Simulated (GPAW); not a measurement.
# Te K-edge XANES of Te on a Se site in TiSe, part 3 of 3

What would an atomic-resolution core-loss or X-ray measurement see at and around this defect? System: Te on a Se site in TiSe.

GPAW 26.7.0; X-ray absorption from dipole matrix elements to empty bands, plane-wave PAW PBE.

So far. Step 5 (Spectrum with XCH, Te atom 1): Main maxima below 22 eV (height): 9.6 eV (1.19). A K edge sees empty p states on the absorber. Step 5 (Spectrum with XCH, Te atom 1): The energy difference (zero at 31914 eV) isn't read as a photon energy: for so heavy an absorber the terms left out (the hole's spin, the functional's error) amount to tens of eV or more.

## 7. Spectrum with XCH, Ti atom 13

The holes are 7.1 Å apart. The excited electron is kept in the cell, where it fills the lowest empty states and screens the hole. After the field has converged, empty bands are computed with the density fixed and the dipole matrix elements are summed.

The absorber has 3 Se at 2.46 to 2.57 Å, 2 Se at 2.60 Å and 1 Te at 2.83 Å (distorted octahedral; 2.8 Å from the defect atom).

Input file xas.py:

```python
import numpy as np
from ase import Atoms
from ase.parallel import parprint, paropen
from gpaw import GPAW, PW, FermiDirac, Mixer, MixerDif, setup_paths
from gpaw.test import gen
setup_paths.insert(0, '.')
gen('Ti', name='fch1s', xcname='PBE', corehole=(1, 0, 1), write_xml=True)
from gpaw.mpi import world
world.barrier()

atoms = Atoms('TeSe7Ti8',
    cell=[[7.118, 0, 0],
     [3.559, -6.16436882, 0],
     [-3.559, 0, -6.22]],
    scaled_positions=[[0.9595895, 0.8322799, 0.2518846],
     [0.9570063, 0.3339971, 0.2476834],
     [0.4609391, 0.8295963, 0.2518759],
     [0.4557629, 0.333924, 0.2474868],
     [0.0400015, 0.6678537, 0.7483792],
     [0.0238863, 0.1656916, 0.7137533],
     [0.5393261, 0.6678644, 0.7468122],
     [0.5620761, 0.1654113, 0.7898192],
     [0.7076538, 0.0138933, 0.5071391],
     [0.7431841, 0.5146027, 0.4998884],
     [0.2848337, 0.0146411, 0.5068411],
     [0.2733774, 0.4606508, 0.5091275],
     [0.0317334, 0.0079416, 0.9928711],
     [0.0104339, 0.466477, 0.9896248],
     [0.4533121, 0.0068335, 0.992551],
     [0.489121, 0.5216169, 0.9983888]],
    pbc=True)
atoms.calc = calc = GPAW(legacy_gpaw=True, mode=PW(400, force_complex_dtype=True), xc='PBE', setups={12: 'fch1s'},
    kpts={'size': (3, 3, 3), 'gamma': True}, occupations=FermiDirac(0.1),
    charge=-1, mixer=Mixer(0.1, 5, 50), maxiter=150,
    convergence={'density': 0.0001, 'eigenstates': 1e-6}, txt='scf.txt')
energy = atoms.get_potential_energy() + calc.get_reference_energy()
ef = calc.get_fermi_level()
out = dict(energy=energy, fermi=ef, forces=atoms.get_forces().tolist())
parprint(f'all-electron energy {energy:.4f} eV, Fermi level {ef:.4f} eV')
ev = np.array([[calc.get_eigenvalues(k, s) for k in range(len(calc.get_ibz_k_points()))] for s in range(calc.get_number_of_spins())])
out['homo'], out['lumo'], out['counts'] = ev[ev < ef].max(), ev[ev > ef].min(), sorted(set((ev < ef).sum((0, 2)).tolist()))
out['filled'] = (ev[:, 0] < ef).sum(1).tolist()

from ase.units import Ha
from gpaw.xas import dipole_matrix_elements
nb = int(calc.get_number_of_electrons() / 2) + 169
top, nb = nb, nb + 8 + nb // 12
nscf = calc.fixed_density(kpts={'size': (3, 3, 3), 'gamma': True}, nbands=nb,
    convergence={'bands': top, 'eigenstates': 5e-3}, maxiter=60, txt='nscf.txt')
cell = atoms.cell.array
ops = [cell.T @ U.T @ np.linalg.inv(cell.T) for U in nscf.wfs.kd.symmetry.op_scc]
E = np.arange(-6, 28, 0.1)
fwhm = np.interp(E, [4, 25], [0.94, 3.5])
Y, X, zero, highest = 0, 0, 1e9, 1e9
for spin in range(nscf.get_number_of_spins()):
    wfs = nscf.wfs
    mine = wfs.bd.get_slice()  # this rank's bands
    A = dipole_matrix_elements(wfs.setups[12])
    eps = np.zeros((wfs.kd.nibzkpts, nb))
    d = np.zeros((3, A.shape[1], wfs.kd.nibzkpts, nb), complex)
    for kpt in wfs.kpt_u:
        if kpt.s == spin and 12 in kpt.P_ani:
            eps[kpt.k, mine] = kpt.eps_n * Ha
            d[:, :, kpt.k, mine] = (kpt.weight * wfs.nspins / 2) ** 0.5 * np.inner(A, kpt.P_ani[12])
    world.sum(eps)
    world.sum(d)
    T = np.einsum('amkn,bmkn->abkn', d, d.conj()).real
    T = sum(np.einsum('ai,ijkn,bj->abkn', R, T, R) for R in ops) / len(ops)
    empty = eps > ef
    zero, highest = min(zero, eps[empty].min()), min(highest, eps[:, top - 1].min())
    lines = [(eps, T, empty)] if spin == 0 else lines + [(eps, T, empty)]
for eps, T, empty in lines:
    f = np.einsum('aakn->akn', T).reshape(3, -1)
    x = eps.ravel() - zero
    w = np.interp(x, E, fwhm) / 2.35482
    g = np.exp(-0.5 * ((E[:, None] - x) / w) ** 2) / (w * (2 * np.pi) ** 0.5)
    Y = Y + (f * empty.ravel()) @ g.T
    X = X + (f * ~empty.ravel()) @ g.T
out.update(E=E.round(2).tolist(), xas=Y.tolist(), xes=X.tolist(), zero=zero, valid=highest - zero, nk=len(eps), nb=nb)
for i in range(0, len(E), 10):
    parprint(f'{E[i]:7.2f}', *(f'{v:10.3e}' for v in Y[:, i]))
import json
with paropen('out.json', 'w') as f:
    json.dump(out, f)
```

Launch:

```bash
$ OMP_NUM_THREADS=1 mpirun -n 4 gpaw python xas.py
```

Numbers of over 12 decimals in the logs are rounded to 6 here.

Log:

```text
Input parameters:
  charge: -1
  convergence: {density: 0.0001,
                eigenstates: 1e-06}
  kpts: {gamma: True,
         size: (3, 3, 3)}
  maxiter: 150
  mixer: {backend: pulay,
          beta: 0.1,
          method: separate,
          nmaxold: 5,
          weight: 50}
  mode: {ecut: 400.0,
         force_complex_dtype: True,
         name: pw}
  occupations: {fixmagmom: False,
[...]
*d    :     0.343888
--------------------------------

Diagonalizing with gridspacing h=0.050

state   all-electron     PAW
-------------------------------
3s:      -2.998602    -2.998884
3p:      -2.109826    -2.110472
3d:      -0.656112    -0.656704
*f:                   -0.028297
-------------------------------
all-electron energy -828420.0149 eV, Fermi level 10.4777 eV
[...]
26.00  3.957e-07  4.332e-07  4.663e-07
  27.00  4.405e-07  4.561e-07  4.868e-07
[key lines of the parts left out:]
Converged after 22 iterations.
Dipole moment: (-12.988608, 7.503458, -5.345077) |e|*Ang
Free energy:   -108.310559
Fermi level: 10.47773
```

Elapsed: 4.5 min, on 4 MPI ranks of Intel Xeon Platinum 8259CL at 2.50GHz (Skylake/Cascade Lake), shared host; peak memory 0.55 GiB; 18 min of CPU time.

The Ti K spectrum, Ti atom 13, excited-electron core hole (neutral cell) (energy from the lowest empty level; intensity scaled to a mean of 1 over the first 20 eV):

| E (eV) | isotropic | ε ∥ x | ε ∥ y | ε ∥ z |
| --- | --- | --- | --- | --- |
| -2.0 | 0.00 | 0.00 | 0.00 | 0.00 |
| -1.5 | 0.00 | 0.00 | 0.00 | 0.00 |
| -1.0 | 0.00 | 0.00 | 0.00 | 0.00 |
| -0.5 | 0.02 | 0.03 | 0.03 | 0.01 |
| 0.0 | 0.12 | 0.16 | 0.14 | 0.07 |
| 0.5 | 0.23 | 0.33 | 0.25 | 0.12 |
| 1.0 | 0.29 | 0.42 | 0.28 | 0.17 |
| 1.5 | 0.31 | 0.38 | 0.33 | 0.23 |
| 2.0 | 0.36 | 0.35 | 0.46 | 0.29 |
| 2.5 | 0.40 | 0.39 | 0.47 | 0.35 |
| 3.0 | 0.41 | 0.41 | 0.40 | 0.41 |
| 3.5 | 0.37 | 0.37 | 0.38 | 0.35 |
| 4.0 | 0.36 | 0.43 | 0.41 | 0.25 |
| 4.5 | 0.53 | 0.66 | 0.59 | 0.33 |
| 5.0 | 0.71 | 0.80 | 0.77 | 0.57 |
| 5.5 | 0.85 | 0.91 | 0.96 | 0.69 |
| 6.0 | 1.02 | 1.03 | 1.16 | 0.87 |
| 6.5 | 1.19 | 1.10 | 1.26 | 1.19 |
| 7.0 | 1.43 | 1.19 | 1.43 | 1.67 |
| 7.5 | 1.65 | 1.29 | 1.61 | 2.04 |
| 8.0 | 1.64 | 1.35 | 1.64 | 1.94 |
| 8.5 | 1.54 | 1.44 | 1.65 | 1.53 |
| 9.0 | 1.48 | 1.53 | 1.68 | 1.22 |
| 9.5 | 1.41 | 1.51 | 1.56 | 1.16 |
| 10.0 | 1.31 | 1.38 | 1.31 | 1.26 |
| 10.5 | 1.25 | 1.24 | 1.12 | 1.38 |
| 11.0 | 1.25 | 1.23 | 1.07 | 1.46 |
| 11.5 | 1.30 | 1.31 | 1.12 | 1.47 |
| 12.0 | 1.34 | 1.41 | 1.18 | 1.44 |
| 12.5 | 1.34 | 1.44 | 1.23 | 1.37 |
| 13.0 | 1.29 | 1.40 | 1.20 | 1.26 |
| 13.5 | 1.19 | 1.32 | 1.12 | 1.14 |
| 14.0 | 1.10 | 1.22 | 1.05 | 1.03 |
| 14.5 | 1.03 | 1.13 | 1.01 | 0.95 |
| 15.0 | 1.00 | 1.06 | 1.01 | 0.94 |
| 15.5 | 1.01 | 1.04 | 1.02 | 0.96 |
| 16.0 | 1.03 | 1.05 | 1.04 | 1.01 |
| 16.5 | 1.07 | 1.07 | 1.07 | 1.06 |
| 17.0 | 1.09 | 1.08 | 1.11 | 1.10 |
| 17.5 | 1.11 | 1.07 | 1.14 | 1.13 |
| 18.0 | 1.12 | 1.04 | 1.17 | 1.15 |
| 18.5 | 1.12 | 1.01 | 1.18 | 1.16 |
| 19.0 | 1.10 | 0.99 | 1.17 | 1.14 |
| 19.5 | 1.07 | 0.98 | 1.13 | 1.10 |
| 20.0 | 1.04 | 0.97 | 1.10 | 1.04 |
| 20.5 | 1.01 | 0.97 | 1.07 | 0.98 |
| 21.0 | 1.00 | 0.98 | 1.07 | 0.94 |
| 21.5 | 1.00 | 1.01 | 1.08 | 0.93 |
| 22.0 | 1.02 | 1.03 | 1.09 | 0.93 |
| 22.5 | 1.03 | 1.05 | 1.10 | 0.94 |
| 23.0 | 1.03 | 1.04 | 1.08 | 0.96 |
| 23.5 | 1.01 | 1.00 | 1.05 | 0.98 |
| 24.0 | 0.98 | 0.94 | 1.00 | 0.99 |
| 24.5 | 0.95 | 0.89 | 0.96 | 1.00 |
| 25.0 | 0.93 | 0.85 | 0.93 | 1.00 |
| 25.5 | 0.92 | 0.84 | 0.92 | 1.00 |
| 26.0 | 0.93 | 0.85 | 0.94 | 1.01 |
| 26.5 | 0.96 | 0.90 | 0.96 | 1.02 |
| 27.0 | 1.00 | 0.95 | 0.99 | 1.05 |
| 27.5 | 1.03 | 1.00 | 1.01 | 1.09 |

Main maxima below 27 eV (height): 2.9 eV (0.41), 7.7 eV (1.67), 12.3 eV (1.35), 18.1 eV (1.12) and 22.7 eV (1.03). A K edge sees empty p states. The first eV above the zero hold little dipole weight, as the lowest empty bands are of d character; the main edge, of 4p character, rises through 0.6 near 5 eV above the zero.

The total-energy difference is 4983.43 eV. One term is added: -22.82 eV, since the hole is spin-paired here and a spin-polarised one costs that much less in the free atom (computed apart). The photon energy is then 4960.61 eV. The tabulated edge of the element is 4966 eV. The functional leaves an error of a few eV in such absolute values.

## 8. Spectrum with XCH, Ti atom 16

The holes are 7.1 Å apart. The excited electron is kept in the cell, where it fills the lowest empty states and screens the hole. After the field has converged, empty bands are computed with the density fixed and the dipole matrix elements are summed.

The absorber has 4 Se at 2.47 to 2.55 Å and 2 Se at 2.63 to 2.64 Å (distorted octahedral; 4.3 Å from the defect atom).

xas.py, as its differences from that of step 7:

```diff
@@ -31,3 +31,3 @@
     pbc=True)
-atoms.calc = calc = GPAW(legacy_gpaw=True, mode=PW(400, force_complex_dtype=True), xc='PBE', setups={12: 'fch1s'},
+atoms.calc = calc = GPAW(legacy_gpaw=True, mode=PW(400, force_complex_dtype=True), xc='PBE', setups={15: 'fch1s'},
     kpts={'size': (3, 3, 3), 'gamma': True}, occupations=FermiDirac(0.1),
@@ -57,3 +57,3 @@
     mine = wfs.bd.get_slice()  # this rank's bands
-    A = dipole_matrix_elements(wfs.setups[12])
+    A = dipole_matrix_elements(wfs.setups[15])
     eps = np.zeros((wfs.kd.nibzkpts, nb))
@@ -61,5 +61,5 @@
     for kpt in wfs.kpt_u:
-        if kpt.s == spin and 12 in kpt.P_ani:
+        if kpt.s == spin and 15 in kpt.P_ani:
             eps[kpt.k, mine] = kpt.eps_n * Ha
-            d[:, :, kpt.k, mine] = (kpt.weight * wfs.nspins / 2) ** 0.5 * np.inner(A, kpt.P_ani[12])
+            d[:, :, kpt.k, mine] = (kpt.weight * wfs.nspins / 2) ** 0.5 * np.inner(A, kpt.P_ani[15])
     world.sum(eps)
```

Log:

```text
Input parameters:
  charge: -1
  convergence: {density: 0.0001,
                eigenstates: 1e-06}
  kpts: {gamma: True,
         size: (3, 3, 3)}
  maxiter: 150
  mixer: {backend: pulay,
          beta: 0.1,
          method: separate,
          nmaxold: 5,
          weight: 50}
  mode: {ecut: 400.0,
         force_complex_dtype: True,
         name: pw}
  occupations: {fixmagmom: False,
[...]
*d    :     0.343888
--------------------------------

Diagonalizing with gridspacing h=0.050

state   all-electron     PAW
-------------------------------
3s:      -2.998602    -2.998884
3p:      -2.109826    -2.110472
3d:      -0.656112    -0.656704
*f:                   -0.028297
-------------------------------
all-electron energy -828419.9008 eV, Fermi level 10.4583 eV
[...]
26.00  4.211e-07  4.176e-07  4.518e-07
  27.00  4.306e-07  4.355e-07  4.604e-07
[key lines of the parts left out:]
Converged after 24 iterations.
Dipole moment: (-13.212941, 7.547703, -5.409265) |e|*Ang
Free energy:   -108.200090
Fermi level: 10.45833
```

Run time: 4.7 min. Hardware: 4 MPI ranks; peak memory 0.55 GiB; 19 min of CPU time.

The Ti K spectrum, Ti atom 16, excited-electron core hole (neutral cell) (energy from the lowest empty level; intensity scaled to a mean of 1 over the first 20 eV):

| E (eV) | isotropic | ε ∥ x | ε ∥ y | ε ∥ z |
| --- | --- | --- | --- | --- |
| -2.0 | 0.00 | 0.00 | 0.00 | 0.00 |
| -1.5 | 0.00 | 0.00 | 0.00 | 0.00 |
| -1.0 | 0.00 | 0.00 | 0.00 | 0.00 |
| -0.5 | 0.02 | 0.02 | 0.02 | 0.02 |
| 0.0 | 0.10 | 0.11 | 0.11 | 0.08 |
| 0.5 | 0.17 | 0.18 | 0.23 | 0.11 |
| 1.0 | 0.20 | 0.20 | 0.27 | 0.12 |
| 1.5 | 0.26 | 0.27 | 0.33 | 0.17 |
| 2.0 | 0.39 | 0.44 | 0.45 | 0.28 |
| 2.5 | 0.49 | 0.61 | 0.49 | 0.37 |
| 3.0 | 0.52 | 0.66 | 0.48 | 0.42 |
| 3.5 | 0.44 | 0.54 | 0.43 | 0.35 |
| 4.0 | 0.38 | 0.45 | 0.44 | 0.26 |
| 4.5 | 0.50 | 0.59 | 0.59 | 0.34 |
| 5.0 | 0.66 | 0.76 | 0.66 | 0.55 |
| 5.5 | 0.83 | 1.01 | 0.79 | 0.68 |
| 6.0 | 1.01 | 1.29 | 0.99 | 0.77 |
| 6.5 | 1.18 | 1.28 | 1.18 | 1.07 |
| 7.0 | 1.48 | 1.36 | 1.36 | 1.73 |
| 7.5 | 1.78 | 1.64 | 1.49 | 2.21 |
| 8.0 | 1.83 | 1.82 | 1.58 | 2.08 |
| 8.5 | 1.71 | 1.84 | 1.69 | 1.59 |
| 9.0 | 1.58 | 1.69 | 1.76 | 1.27 |
| 9.5 | 1.41 | 1.36 | 1.66 | 1.20 |
| 10.0 | 1.23 | 1.03 | 1.40 | 1.26 |
| 10.5 | 1.15 | 0.92 | 1.18 | 1.36 |
| 11.0 | 1.17 | 1.00 | 1.11 | 1.41 |
| 11.5 | 1.20 | 1.12 | 1.12 | 1.37 |
| 12.0 | 1.21 | 1.19 | 1.13 | 1.30 |
| 12.5 | 1.18 | 1.18 | 1.12 | 1.24 |
| 13.0 | 1.13 | 1.11 | 1.08 | 1.19 |
| 13.5 | 1.06 | 1.03 | 1.04 | 1.12 |
| 14.0 | 1.01 | 0.98 | 1.00 | 1.05 |
| 14.5 | 1.00 | 0.98 | 1.01 | 1.02 |
| 15.0 | 1.03 | 1.03 | 1.03 | 1.03 |
| 15.5 | 1.07 | 1.09 | 1.06 | 1.05 |
| 16.0 | 1.10 | 1.15 | 1.08 | 1.07 |
| 16.5 | 1.11 | 1.18 | 1.08 | 1.07 |
| 17.0 | 1.12 | 1.19 | 1.10 | 1.06 |
| 17.5 | 1.13 | 1.19 | 1.13 | 1.07 |
| 18.0 | 1.15 | 1.19 | 1.17 | 1.08 |
| 18.5 | 1.16 | 1.18 | 1.19 | 1.10 |
| 19.0 | 1.15 | 1.15 | 1.18 | 1.12 |
| 19.5 | 1.13 | 1.12 | 1.15 | 1.13 |
| 20.0 | 1.10 | 1.08 | 1.12 | 1.11 |
| 20.5 | 1.08 | 1.07 | 1.10 | 1.08 |
| 21.0 | 1.08 | 1.09 | 1.12 | 1.03 |
| 21.5 | 1.09 | 1.12 | 1.15 | 0.98 |
| 22.0 | 1.10 | 1.16 | 1.18 | 0.95 |
| 22.5 | 1.10 | 1.18 | 1.19 | 0.92 |
| 23.0 | 1.09 | 1.17 | 1.18 | 0.92 |
| 23.5 | 1.06 | 1.12 | 1.13 | 0.93 |
| 24.0 | 1.02 | 1.06 | 1.06 | 0.95 |
| 24.5 | 0.98 | 1.00 | 0.98 | 0.96 |
| 25.0 | 0.95 | 0.94 | 0.93 | 0.97 |
| 25.5 | 0.93 | 0.91 | 0.90 | 0.97 |
| 26.0 | 0.92 | 0.90 | 0.89 | 0.97 |
| 26.5 | 0.93 | 0.91 | 0.91 | 0.97 |
| 27.0 | 0.95 | 0.92 | 0.93 | 0.99 |
| 27.5 | 0.97 | 0.94 | 0.95 | 1.01 |

Main maxima below 27 eV (height): 2.9 eV (0.52), 7.8 eV (1.84), 11.8 eV (1.21) and 18.6 eV (1.16). A K edge sees empty p states, which here mix into the lowest empty bands, so that weight starts at the zero.

The total-energy difference is 4983.55 eV. With the free-atom term of -22.82 eV for this edge, the photon energy is 4960.73 eV.

## 9. Site by site

| atom | surroundings | onset shift (eV) | energy of the highest intensity below 21 eV |
| --- | --- | --- | --- |
| 13 | 3 Se at 2.46 to 2.57 Å, 2 Se at 2.60 Å and 1 Te at 2.83 Å (distorted octahedral; 2.8 Å from the defect atom) | +0.00 | 7.7 |
| 16 | 4 Se at 2.47 to 2.55 Å and 2 Se at 2.63 to 2.64 Å (distorted octahedral; 4.3 Å from the defect atom) | +0.11 | 7.8 |

On one energy scale, from the first site's zero:

| E (eV) | atom 13 | atom 16 |
| --- | --- | --- |
| -2.0 | 0.00 | 0.00 |
| -1.0 | 0.00 | 0.00 |
| 0.0 | 0.12 | 0.08 |
| 1.0 | 0.29 | 0.19 |
| 2.0 | 0.36 | 0.36 |
| 3.0 | 0.41 | 0.52 |
| 4.0 | 0.36 | 0.38 |
| 5.0 | 0.71 | 0.62 |
| 6.0 | 1.02 | 0.98 |
| 7.0 | 1.43 | 1.40 |
| 8.0 | 1.64 | 1.84 |
| 9.0 | 1.48 | 1.61 |
| 10.0 | 1.31 | 1.27 |
| 11.0 | 1.25 | 1.16 |
| 12.0 | 1.34 | 1.21 |
| 13.0 | 1.29 | 1.14 |
| 14.0 | 1.10 | 1.02 |
| 15.0 | 1.00 | 1.02 |
| 16.0 | 1.03 | 1.09 |
| 17.0 | 1.09 | 1.12 |
| 18.0 | 1.12 | 1.14 |
| 19.0 | 1.10 | 1.16 |
| 20.0 | 1.04 | 1.11 |
| 21.0 | 1.00 | 1.08 |
| 22.0 | 1.02 | 1.09 |
| 23.0 | 1.03 | 1.09 |
| 24.0 | 0.98 | 1.03 |
| 25.0 | 0.93 | 0.95 |
| 26.0 | 0.93 | 0.92 |
| 27.0 | 1.00 | 0.94 |

## 10. Outcome

- absorber and edge: Te K, atom 1 of the ground-state input (counted from 1)
- surroundings: 1 Ti at 2.78 Å, 1 Ti at 2.79 Å and 4 Ti at 2.83 Å (distorted trigonal prismatic; the defect atom itself)
- highest intensity below 21 eV: 9.6 eV above the zero, height 1.19

In words: The Te K edge of atom 1, with 1 Ti at 2.78 Å, 1 Ti at 2.79 Å and 4 Ti at 2.83 Å (distorted trigonal prismatic; the defect atom itself), has its highest intensity of the first 21 eV at 9.6 eV above the zero, 1.2 times the mean level of the first 20 eV (Gaussian full width 9.89 eV). The Ti K spectra of the 2 sites differ in shape by up to 7 % r.m.s. after the best shift, and their zeros spread over 0.11 eV. The script folds with a Gaussian, whereas the core hole's own line is a Lorentzian, so the onset is too steep and the first peak too high. The cell shows no gap over 0.35 eV; the host's own band filling, the defect's levels or the functional may be the cause. In so small a cell the defects form an ordered array, and no site is far from one.

[Banner, clock and machine lines of the logs are left out without a mark of their own.]

[Logs are printed without paths, hosts, clocks, repeated set-up lines and the standing remarks that a program may print on its own settings, such as how far it seeks lower states.]

[Hosts, paths, dates, database ids (printed as entryN), source tags and the programs' standing remarks are cut or masked in the printed files.]

[Lists of maxima count a maximum above −3 eV only where it reaches 4 % of the highest in the window and stands out from its surroundings by 2 % of it (1.5 % where it reaches 55 %); shoulders and weaker maxima are passed over, and of the rest the first, up to two pre-edge ones and the few strongest are named.]
